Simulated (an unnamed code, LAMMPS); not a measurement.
# Elastic response of Ga2O3 with crystalline order left by the classical run (95 atoms)

Aim: relax Ga2O3 with crystalline order left by the classical run (95 atoms), then change its volume and shape to read moduli from the stress.

Calculated with the unnamed code; Kohn-Sham DFT, PBE, PAW (set soft_2), plane waves.

### 1. Starting point

The cell holds 95 atoms: 38 Ga and 57 O. Cell: a = 10.465 Å, b = 10.465 Å, c = 10.465 Å, α = 90.0°, β = 90.0°, γ = 90.0°. 95 atoms (38 Fe, 57 O) placed at random at 4.44 g/cm³, melted at 5000 K for 10 ps at fixed volume with the Morse and Coulomb pair potential with partial charges (Pedone, Malavasi, Menziani, Cormack and Segre, J. Phys. Chem. B 110, 11780 (2006)). Quenched from 5000 K to 300 K at 50 K/ps and fixed volume, held 5 ps, then minimised at fixed cell. Then Fe was replaced by Ga and the cell scaled by 1.003 (the potential has no terms for the new elements, so the cell is a start for a DFT relaxation).

Limits known from the start: The quench rate of 50 K/ps is orders of magnitude faster than experiment, which tends to freeze in extra defects. The network of bonds at the start is that of the classical potential that made the cell, and needn't be the one that DFT or experiment would give. The Brillouin zone is sampled at Γ only.

### 2. Single point at the start

The forces at the start show how far the geometry lies from a minimum of this functional.

input.yaml reads:

```yaml
crystal:
  lattice:
    - [10.4647, 0.0, 0.0]
    - [0.0, 10.4647, 0.0]
    - [0.0, 0.0, 10.4647]
  atoms:
    - { symbol: Ga, position: [0.86515, 0.15691, 0.88772] }
    - { symbol: Ga, position: [0.09, 0.96006, 0.76854] }
    - { symbol: Ga, position: [0.7103, 0.30106, 0.13559] }
    - { symbol: Ga, position: [0.88593, 0.98867, 0.1969] }
    - { symbol: Ga, position: [0.58388, 0.81486, 0.7966] }
    - { symbol: Ga, position: [0.1698, 0.22172, 0.31882] }
    - { symbol: Ga, position: [0.14766, 0.01842, 0.04253] }
    - { symbol: Ga, position: [0.47062, 0.33521, 0.91334] }
    - { symbol: Ga, position: [0.34786, 0.66106, 0.41004] }
    - { symbol: Ga, position: [0.3456, 0.9876, 0.3275] }
    - { symbol: Ga, position: [0.12533, 0.18838, 0.57718] }
    - { symbol: Ga, position: [0.99838, 0.68833, 0.68152] }
    - { symbol: Ga, position: [0.81568, 0.29867, 0.39676] }
    - { symbol: Ga, position: [0.10546, 0.74827, 0.2212] }
    - { symbol: Ga, position: [0.7402, 0.63401, 0.50193] }
    - { symbol: Ga, position: [0.3872, 0.04524, 0.79622] }
    - { symbol: Ga, position: [0.18702, 0.26522, 0.85741] }
    - { symbol: Ga, position: [0.85947, 0.82009, 0.98015] }
    - { symbol: Ga, position: [0.63125, 0.10343, 0.34766] }
    - { symbol: Ga, position: [0.04648, 0.49555, 0.37778] }
    - { symbol: Ga, position: [0.26127, 0.49615, 0.16187] }
    - { symbol: Ga, position: [0.75066, 0.54505, 0.90743] }
    - { symbol: Ga, position: [0.36504, 0.7969, 0.00899] }
    - { symbol: Ga, position: [0.21608, 0.46425, 0.6442] }
    - { symbol: Ga, position: [0.63745, 0.24461, 0.65411] }
    - { symbol: Ga, position: [0.43945, 0.32578, 0.40813] }
    - { symbol: Ga, position: [0.53621, 0.9146, 0.53929] }
    - { symbol: Ga, position: [0.82207, 0.95261, 0.5389] }
    - { symbol: Ga, position: [0.81797, 0.61044, 0.19564] }
    - { symbol: Ga, position: [0.08959, 0.92091, 0.47239] }
    - { symbol: Ga, position: [0.5325, 0.54226, 0.17879] }
    - { symbol: Ga, position: [0.28946, 0.7512, 0.72637] }
    - { symbol: Ga, position: [0.07407, 0.58038, 0.93748] }
    - { symbol: Ga, position: [0.44865, 0.08902, 0.08001] }
    - { symbol: Ga, position: [0.99848, 0.31903, 0.11805] }
    - { symbol: Ga, position: [0.91833, 0.39834, 0.65991] }
    - { symbol: Ga, position: [0.49395, 0.52766, 0.69319] }
    - { symbol: Ga, position: [0.60566, 0.82011, 0.25822] }
    - { symbol: O, position: [0.97646, 0.81675, 0.82998] }
    - { symbol: O, position: [0.77283, 0.81357, 0.16075] }
    - { symbol: O, position: [0.05463, 0.11158, 0.89637] }
    - { symbol: O, position: [0.08495, 0.32438, 0.70698] }
    - { symbol: O, position: [0.51323, 0.18077, 0.77208] }
    - { symbol: O, position: [0.1981, 0.65807, 0.06841] }
    - { symbol: O, position: [0.61233, 0.30082, 0.30929] }
    - { symbol: O, position: [0.68166, 0.91738, 0.41262] }
    - { symbol: O, position: [0.1861, 0.07874, 0.43537] }
    - { symbol: O, position: [0.41746, 0.89144, 0.67802] }
    - { symbol: O, position: [0.32997, 0.3937, 0.78465] }
    - { symbol: O, position: [0.25502, 0.33456, 0.49157] }
    - { symbol: O, position: [0.22846, 0.10528, 0.71268] }
    - { symbol: O, position: [0.30008, 0.95619, 0.13114] }
    - { symbol: O, position: [0.67378, 0.93536, 0.67066] }
    - { symbol: O, position: [0.60432, 0.66712, 0.62476] }
    - { symbol: O, position: [0.72952, 0.16715, 0.50275] }
    - { symbol: O, position: [0.20154, 0.84497, 0.34899] }
    - { symbol: O, position: [0.83466, 0.00872, 0.99078] }
    - { symbol: O, position: [0.8107, 0.2599, 0.73905] }
    - { symbol: O, position: [0.67408, 0.63715, 0.32339] }
    - { symbol: O, position: [0.42481, 0.49984, 0.32079] }
    - { symbol: O, position: [0.13215, 0.38379, 0.23755] }
    - { symbol: O, position: [0.47642, 0.71818, 0.14569] }
    - { symbol: O, position: [0.96354, 0.64528, 0.29712] }
    - { symbol: O, position: [0.23207, 0.89489, 0.88081] }
    - { symbol: O, position: [0.8079, 0.45416, 0.51685] }
    - { symbol: O, position: [0.06874, 0.14633, 0.16659] }
    - { symbol: O, position: [0.68697, 0.50092, 0.0919] }
    - { symbol: O, position: [0.87144, 0.75596, 0.56391] }
    - { symbol: O, position: [0.10938, 0.39825, 0.98133] }
    - { symbol: O, position: [0.15682, 0.6167, 0.78096] }
    - { symbol: O, position: [0.20409, 0.60048, 0.31702] }
    - { symbol: O, position: [0.98763, 0.02853, 0.62213] }
    - { symbol: O, position: [0.89902, 0.53869, 0.78095] }
    - { symbol: O, position: [0.33948, 0.60384, 0.59077] }
    - { symbol: O, position: [0.56834, 0.2311, 0.04209] }
    - { symbol: O, position: [0.05796, 0.53451, 0.55758] }
    - { symbol: O, position: [0.02987, 0.88245, 0.11208] }
    - { symbol: O, position: [0.52897, 0.37672, 0.57177] }
    [... 11 atom lines left out ...]
    - { symbol: O, position: [0.40639, 0.45001, 0.0637] }
    - { symbol: O, position: [0.31383, 0.16577, 0.95829] }
    - { symbol: O, position: [0.42733, 0.69622, 0.84214] }
    - { symbol: O, position: [0.91874, 0.61906, 0.03181] }
    - { symbol: O, position: [0.47781, 0.07733, 0.46065] }
    - { symbol: O, position: [0.34688, 0.1937, 0.26269] }
kpoints:
  mp_grid: { grid: [1, 1, 1] }
hamiltonian:
  xc: pbe
scf:
  occupations: { method: fixed }
output:
  forces: true
```

The run is started by

```bash
> dft run input.yaml --threads 4 --pin off --max-ram 12288MiB --backend cpu --events-out ev --progress --plain --runs-dir out
```

Numbers of over 12 decimals in the logs are rounded to 6 here.

What it wrote:

```text
[...]
Pseudopotentials: kind: paw
Pseudopotential: Ga, paw, valence charge 13, recommended cutoff 420 eV (normal), Ga.paw
Pseudopotential: O, paw, valence charge 6, recommended cutoff 420 eV (normal), O.paw
[...]
Crystal: 95 atoms, lattice volume = 1145.989 Å³
Basis set: ecut = 420 eV, 22335 PW (Γ), exchange–correlation on 144×144×144 points (8 copies of the dense FFT grid, shifted against one another)
Bands: 513, of which v1, the nominal top of the filled ones, is band 418 counted from 1 (417 counted from 0)
Symmetry: 1 space group operations
Space group: P1 (ITA 1), of the structure as read, at distance tolerance 1.0e-4 Å
k-points: 1
[...]
Initial density: superposition of atomic densities (neutral atoms: chi_scale 0, normalization atom), corrected by the library's trained network
Initial wavefunctions: pseudopotential atomic-orbital guess
[...]
SCF iter   1: F=—  HF=-176110.865155 eV  |F-HF|=—  |Δ(HF+E_count)|=         —  Δρ=2.66e-3  dr2=8.12e-2  ethr=1.77e-3  ⟨swp⟩=5.0  Hψ=1388  notcnv=0  defer=92
preconditioner: auto → Resta (q_TF=auto, 2.589 Å⁻¹)  ε∞=4.7  [insulator: Δε(μ)=0.624 eV  Ē_g=16.510 eV  n_scr=340 (ndim 8)  ℏωp=31.7 eV  f_vac=0.068  ε∞_Penn≈4.7]
[...]
SCF iter   9: F=—  HF=-176110.859334 eV  |F-HF|=—  |Δ(HF+E_count)|=   4.77e-7  Δρ=4.99e-6  dr2=2.92e-7  ethr=9.50e-11  ⟨swp⟩=2.0  Hψ=836  notcnv=0  defer=88
SCF iter  10: F=-176110.859334 eV  HF=-176110.859334 eV  |F-HF|=1.68e-8  |Δ(HF+E_count)|=   7.12e-8  Δρ=1.38e-6  dr2=2.33e-8  ethr=1.20e-11  ⟨swp⟩=2.0  Hψ=1735  notcnv=0
SCF 1 converged in 10 iterations: F = -176110.859334 eV  dr2 = 2.33e-8
[...]
SCF converged after 10 iterations
Free energy (F): -176110.859334 eV
Harris-Foulkes:  -176110.859334 eV  (|F-HF|=1.68e-8)
Internal energy: -176110.859334 eV  (E = F + TS)
E sigma→0 (E₀):  -176110.859334 eV
Fermi energy:    6.716701 eV
--- Per-component energies (eV) ---
[...]
Σ components = -176110.859334   (vs F -176110.859334, Δ=0.00e0)
--- Forces (eV/Å), atoms counted from 1 ---
  atom   1  Ga     0.37210406    -0.23513541     0.66710536
  atom   2  Ga    -0.26333689    -0.21190176    -0.02971213
  atom   3  Ga    -0.16051115    -0.65418856     0.38555973
  atom   4  Ga     0.22762570     0.11473817     0.22932693
[...]
atom  95  O     -0.22131157    -0.13312244     0.66310225
  max |Σ_I F_I| component: 3.00e-5 eV/Å
```

Elapsed: 36 s, on 4 threads of Intel Xeon at 2.80GHz (Skylake/Cascade Lake), shared host; peak memory 1.8 GiB.

Reading the cycles: dr2 is the Hartree energy of the density residual (eV), the measure of convergence; HF is the Harris–Foulkes estimate of the energy, which meets the free energy F at convergence.

The r.m.s. force at the start is 0.33 eV/Å.

### 3. Cell and atoms relaxed

The cell is relaxed with the atoms, since the starting lattice needn't suit this functional.

input.yaml reads:

```yaml
crystal:
  lattice:
    - [10.4647, 0.0, 0.0]
    - [0.0, 10.4647, 0.0]
    - [0.0, 0.0, 10.4647]
  atoms:
    [... the 95 atom lines of step 2 ...]
kpoints:
  mp_grid: { grid: [1, 1, 1] }
hamiltonian:
  xc: pbe
scf:
  occupations: { method: fixed }
output:
  forces: true
relax:
  f_tol: 0.05
  max_steps: 150
  cell: {}
```

What it wrote:

```text
[...]
Crystal: 95 atoms, lattice volume = 1145.989 Å³
Basis set: ecut = 420 eV, 22335 PW (Γ), exchange–correlation on 144×144×144 points (8 copies of the dense FFT grid, shifted against one another)
Bands: 513, of which v1, the nominal top of the filled ones, is band 418 counted from 1 (417 counted from 0)
Symmetry: 1 space group operations
[...]
k-points: 1
[...]
SCF iter   1: F=—  HF=-176110.865155 eV  |F-HF|=—  |Δ(HF+E_count)|=         —  Δρ=2.66e-3  dr2=8.12e-2  ethr=1.77e-3  ⟨swp⟩=5.0  Hψ=1388  notcnv=0  defer=92
[...]
SCF iter   9: F=—  HF=-176110.859334 eV  |F-HF|=—  |Δ(HF+E_count)|=   4.77e-7  Δρ=4.99e-6  dr2=2.92e-7  ethr=9.51e-11  ⟨swp⟩=2.0  Hψ=836  notcnv=0  defer=88
SCF iter  10: F=-176110.859334 eV  HF=-176110.859334 eV  |F-HF|=1.66e-8  |Δ(HF+E_count)|=   7.15e-8  Δρ=1.38e-6  dr2=2.33e-8  ethr=1.20e-11  ⟨swp⟩=2.0  Hψ=1735  notcnv=0
SCF 1 converged in 10 iterations: F = -176110.859334 eV  dr2 = 2.33e-8
[...]
relax step   1: F+E_penalty+E_count = -176110.85933435 eV  Δ(F+E_penalty+E_count) = +0.000e0 eV  max|allowed force component| = 1.181e0 eV/Å  Δτ_max = 0.0000 Å  P = -15.036 GPa  Ω = 1145.989 Å³  (10 SCF iters, dr2 threshold 1.00e-7 eV, accepted)
[... from here on, the SCF cycles and remarks between the steps are left out ...]
relax step   2: F+E_penalty+E_count = -176117.68674856 eV  Δ(F+E_penalty+E_count) = -6.827e0 eV  max|allowed force component| = 5.895e-1 eV/Å  Δτ_max = 0.1949 Å  P = -5.716 GPa  Ω = 1060.062 Å³  energy of the carried Pulay correction = +3.918e-1 eV  (8 SCF iters, dr2 threshold 9.50e-6 eV, accepted)
relax step   3: F+E_penalty+E_count = -176119.33547227 eV  Δ(F+E_penalty+E_count) = -1.649e0 eV  max|allowed force component| = 1.932e-1 eV/Å  Δτ_max = 0.2000 Å  P = +0.371 GPa  Ω = 1033.516 Å³  energy of the carried Pulay correction = +5.191e-1 eV  (8 SCF iters, dr2 threshold 9.50e-6 eV, accepted)
relax step   4: F+E_penalty+E_count = -176119.53081373 eV  Δ(F+E_penalty+E_count) = -1.953e-1 eV  max|allowed force component| = 1.410e-1 eV/Å  Δτ_max = 0.2000 Å  P = +0.193 GPa  Ω = 1039.865 Å³  energy of the carried Pulay correction = +4.883e-1 eV  (9 SCF iters, dr2 threshold 2.33e-6 eV, accepted)
relax step   5: F+E_penalty+E_count = -176119.60740747 eV  Δ(F+E_penalty+E_count) = -7.659e-2 eV  max|allowed force component| = 1.140e-1 eV/Å  Δτ_max = 0.2000 Å  P = +0.089 GPa  Ω = 1042.736 Å³  energy of the carried Pulay correction = +4.745e-1 eV  (9 SCF iters, dr2 threshold 1.24e-6 eV, accepted)
relax step   6: F+E_penalty+E_count = -176119.57347053 eV  Δ(F+E_penalty+E_count) = +3.394e-2 eV  max|allowed force component| = 7.722e-1 eV/Å  Δτ_max = 0.1955 Å  P = -0.068 GPa  Ω = 1046.975 Å³  energy of the carried Pulay correction = +4.541e-1 eV  (9 SCF iters, dr2 threshold 8.12e-7 eV, rejected (line search))
relax step   7: F+E_penalty+E_count = -176119.64773938 eV  Δ(F+E_penalty+E_count) = -4.033e-2 eV  max|allowed force component| = 1.264e-1 eV/Å  Δτ_max = 0.0978 Å  P = +0.022 GPa  Ω = 1044.382 Å³  energy of the carried Pulay correction = +4.666e-1 eV  (12 SCF iters, accepted)
relax step   8: F+E_penalty+E_count = -176119.68236522 eV  Δ(F+E_penalty+E_count) = -3.463e-2 eV  max|allowed force component| = 2.014e-1 eV/Å  Δτ_max = 0.0978 Å  P = -0.101 GPa  Ω = 1046.320 Å³  energy of the carried Pulay correction = +4.573e-1 eV  (8 SCF iters, dr2 threshold 9.99e-7 eV, accepted)
relax step   9: F+E_penalty+E_count = -176119.75105597 eV  Δ(F+E_penalty+E_count) = -6.869e-2 eV  max|allowed force component| = 3.914e-1 eV/Å  Δτ_max = 0.1462 Å  P = +0.029 GPa  Ω = 1047.330 Å³  energy of the carried Pulay correction = +4.524e-1 eV  (8 SCF iters, dr2 threshold 2.53e-6 eV, accepted)
relax step  10: F+E_penalty+E_count = -176119.89468815 eV  Δ(F+E_penalty+E_count) = -1.436e-1 eV  max|allowed force component| = 6.561e-1 eV/Å  Δτ_max = 0.1948 Å  P = -0.055 GPa  Ω = 1049.409 Å³  energy of the carried Pulay correction = +4.425e-1 eV  (7 SCF iters, dr2 threshold 9.50e-6 eV, accepted)
relax step  11: F+E_penalty+E_count = -176120.10128887 eV  Δ(F+E_penalty+E_count) = -2.066e-1 eV  max|allowed force component| = 8.875e-1 eV/Å  Δτ_max = 0.1946 Å  P = +0.020 GPa  Ω = 1050.304 Å³  energy of the carried Pulay correction = +4.382e-1 eV  (8 SCF iters, dr2 threshold 9.50e-6 eV, accepted)
relax step  12: F+E_penalty+E_count = -176120.37506971 eV  Δ(F+E_penalty+E_count) = -2.738e-1 eV  max|allowed force component| = 7.688e-1 eV/Å  Δτ_max = 0.2000 Å  P = +0.180 GPa  Ω = 1050.870 Å³  energy of the carried Pulay correction = +4.355e-1 eV  (8 SCF iters, dr2 threshold 9.50e-6 eV, accepted)
relax step  13: F+E_penalty+E_count = -176120.62736134 eV  Δ(F+E_penalty+E_count) = -2.523e-1 eV  max|allowed force component| = 4.337e-1 eV/Å  Δτ_max = 0.1919 Å  P = +0.022 GPa  Ω = 1052.894 Å³  energy of the carried Pulay correction = +4.258e-1 eV  (7 SCF iters, dr2 threshold 9.50e-6 eV, accepted)
relax step  14: F+E_penalty+E_count = -176120.79570652 eV  Δ(F+E_penalty+E_count) = -1.683e-1 eV  max|allowed force component| = 1.684e-1 eV/Å  Δτ_max = 0.2000 Å  P = +0.083 GPa  Ω = 1051.539 Å³  energy of the carried Pulay correction = +4.323e-1 eV  (8 SCF iters, dr2 threshold 9.50e-6 eV, accepted)
relax step  15: F+E_penalty+E_count = -176120.84801857 eV  Δ(F+E_penalty+E_count) = -5.231e-2 eV  max|allowed force component| = 1.509e-1 eV/Å  Δτ_max = 0.2000 Å  P = +0.026 GPa  Ω = 1052.152 Å³  energy of the carried Pulay correction = +4.294e-1 eV  (9 SCF iters, dr2 threshold 1.77e-6 eV, accepted)
relax step  16: F+E_penalty+E_count = -176120.80272190 eV  Δ(F+E_penalty+E_count) = +4.530e-2 eV  max|allowed force component| = 1.152e0 eV/Å  Δτ_max = 0.1939 Å  P = +0.125 GPa  Ω = 1051.304 Å³  energy of the carried Pulay correction = +4.334e-1 eV  (9 SCF iters, dr2 threshold 1.42e-6 eV, rejected (line search))
relax step  17: F+E_penalty+E_count = -176120.89092763 eV  Δ(F+E_penalty+E_count) = -4.291e-2 eV  max|allowed force component| = 1.683e-1 eV/Å  Δτ_max = 0.0934 Å  P = -0.032 GPa  Ω = 1052.462 Å³  energy of the carried Pulay correction = +4.279e-1 eV  (12 SCF iters, accepted)
relax step  18: F+E_penalty+E_count = -176120.94454392 eV  Δ(F+E_penalty+E_count) = -5.362e-2 eV  max|allowed force component| = 1.948e-1 eV/Å  Δτ_max = 0.0966 Å  P = +0.057 GPa  Ω = 1051.922 Å³  energy of the carried Pulay correction = +4.305e-1 eV  (7 SCF iters, dr2 threshold 1.77e-6 eV, accepted)
relax step  19: F+E_penalty+E_count = -176120.99838039 eV  Δ(F+E_penalty+E_count) = -5.384e-2 eV  max|allowed force component| = 1.662e-1 eV/Å  Δτ_max = 0.1473 Å  P = +0.004 GPa  Ω = 1052.317 Å³  energy of the carried Pulay correction = +4.286e-1 eV  (7 SCF iters, dr2 threshold 2.37e-6 eV, accepted)
relax step  20: F+E_penalty+E_count = -176121.07575825 eV  Δ(F+E_penalty+E_count) = -7.738e-2 eV  max|allowed force component| = 3.566e-1 eV/Å  Δτ_max = 0.2000 Å  P = +0.120 GPa  Ω = 1053.748 Å³  energy of the carried Pulay correction = +4.218e-1 eV  (9 SCF iters, dr2 threshold 1.73e-6 eV, accepted)
relax step  21: F+E_penalty+E_count = -176121.10283839 eV  Δ(F+E_penalty+E_count) = -2.708e-2 eV  max|allowed force component| = 3.622e-1 eV/Å  Δτ_max = 0.1901 Å  P = +0.108 GPa  Ω = 1056.708 Å³  energy of the carried Pulay correction = +4.077e-1 eV  (8 SCF iters, dr2 threshold 7.95e-6 eV, accepted)
relax step  22: F+E_penalty+E_count = -176121.29673882 eV  Δ(F+E_penalty+E_count) = -1.939e-1 eV  max|allowed force component| = 1.599e-1 eV/Å  Δτ_max = 0.2000 Å  P = -0.002 GPa  Ω = 1057.130 Å³  energy of the carried Pulay correction = +4.057e-1 eV  (8 SCF iters, dr2 threshold 8.20e-6 eV, accepted)
relax step  23: F+E_penalty+E_count = -176121.33933364 eV  Δ(F+E_penalty+E_count) = -4.259e-2 eV  max|allowed force component| = 9.389e-2 eV/Å  Δτ_max = 0.1915 Å  P = +0.115 GPa  Ω = 1059.356 Å³  energy of the carried Pulay correction = +3.951e-1 eV  (8 SCF iters, dr2 threshold 1.60e-6 eV, accepted)
relax step  24: F+E_penalty+E_count = -176121.34431886 eV  Δ(F+E_penalty+E_count) = -4.985e-3 eV  max|allowed force component| = 4.960e-2 eV/Å  Δτ_max = 0.0399 Å  P = +0.011 GPa  Ω = 1060.213 Å³  energy of the carried Pulay correction = +3.911e-1 eV  (8 SCF iters, dr2 threshold 5.51e-7 eV, accepted)
relax step  25: F+E_penalty+E_count = -176121.34498405 eV  Δ(F+E_penalty+E_count) = -6.652e-4 eV  max|allowed force component| = 1.051e-2 eV/Å  Δτ_max = 0.0236 Å  P = +0.004 GPa  Ω = 1060.653 Å³  energy of the carried Pulay correction = +3.890e-1 eV  (9 SCF iters, dr2 threshold 8.73e-9 eV, accepted)
relax step  26: F+E_penalty+E_count = -176121.19952507 eV  Δ(F+E_penalty+E_count) = +1.455e-1 eV  max|allowed force component| = 1.017e-2 eV/Å  Δτ_max = 0.0000 Å  P = -0.271 GPa  Ω = 1060.653 Å³  stress off target by 5.23e-1 GPa  SCF on the basis re-selected at this cell (its energy is not comparable with the rows above)  (8 SCF iters)
relax step  27: F+E_penalty+E_count = -176121.21890255 eV  Δ(F+E_penalty+E_count) = -1.938e-2 eV  max|allowed force component| = 3.371e-2 eV/Å  Δτ_max = 0.0449 Å  P = +0.001 GPa  Ω = 1059.032 Å³  energy of the carried Pulay correction = +6.525e-3 eV  (8 SCF iters, dr2 threshold 6.83e-7 eV, accepted)
relax step  28: F+E_penalty+E_count = -176121.21333029 eV  Δ(F+E_penalty+E_count) = +5.572e-3 eV  max|allowed force component| = 3.366e-2 eV/Å  Δτ_max = 0.0000 Å  P = -0.004 GPa  Ω = 1059.032 Å³  stress off target by 3.78e-2 GPa  SCF on the basis re-selected at this cell (its energy is not comparable with the rows above)  (6 SCF iters)
[...]
SCF converged after 6 iterations
Free energy (F): -176121.213330 eV
[...]
Internal energy: -176121.213330 eV  (E = F + TS)
E sigma→0 (E₀):  -176121.213330 eV
Fermi energy:    7.481104 eV
[...]
Σ components = -176121.213330   (vs F -176121.213330, Δ=0.00e0)
--- Forces (eV/Å), atoms counted from 1 ---
  atom   1  Ga     0.01357018    -0.00210316    -0.01400607
  atom   2  Ga     0.01740330     0.01053029    -0.00304487
  atom   3  Ga     0.01595510     0.00473084    -0.00762241
  atom   4  Ga    -0.00846018    -0.00915176     0.00279750
[...]
atom  95  O      0.00047316     0.01380201    -0.00495693
  max |Σ_I F_I| component: 7.59e-6 eV/Å
--- Stress (GPa, compression-positive) ---
       -0.027569      -0.018664       0.014636
       -0.018664       0.000018      -0.015438
        0.014636      -0.015438       0.015166
  P = ⅓ Tr σ = -0.0041 GPa (-0.041 kbar)
--- Relaxed structure (26 steps of the walk, 24 accepted, 2 SCFs on fresh bases) ---
  F+E_penalty+E_count = -176121.21333029 eV   max|allowed force component| = 3.366e-2 eV/Å   (the final SCF, on the basis selected at the relaxed cell)
  cell:  # Å, volume = 1059.0322 Å³
    - [10.474676, -0.363801, 0.414024]
    - [-0.363801, 9.990994, -0.052356]
    - [0.414024, -0.052356, 10.148843]
  atoms:
    - { symbol: Ga, position: [0.863934, 0.150013, 0.849099] }
    - { symbol: Ga, position: [0.065153, 0.980862, 0.770456] }
    - { symbol: Ga, position: [0.717250, 0.312935, 0.120395] }
    - { symbol: Ga, position: [0.918184, 0.963771, 0.239669] }
[...]
- { symbol: O, position: [0.367378, 0.198391, 0.275553] }
```

The job ended after 11 min (4 threads; peak memory 1.8 GiB).

The relaxation converged after 26 steps, with a largest force component of 0.034 eV/Å.

[end of part 1 of 3]

[Logs are printed without paths, hosts, clocks, repeated set-up lines and the standing remarks that a program may print on its own settings, such as how far it seeks lower states.]

[Hosts, paths, dates, database ids (printed as entryN), source tags and the programs' standing remarks are cut or masked in the printed files.]
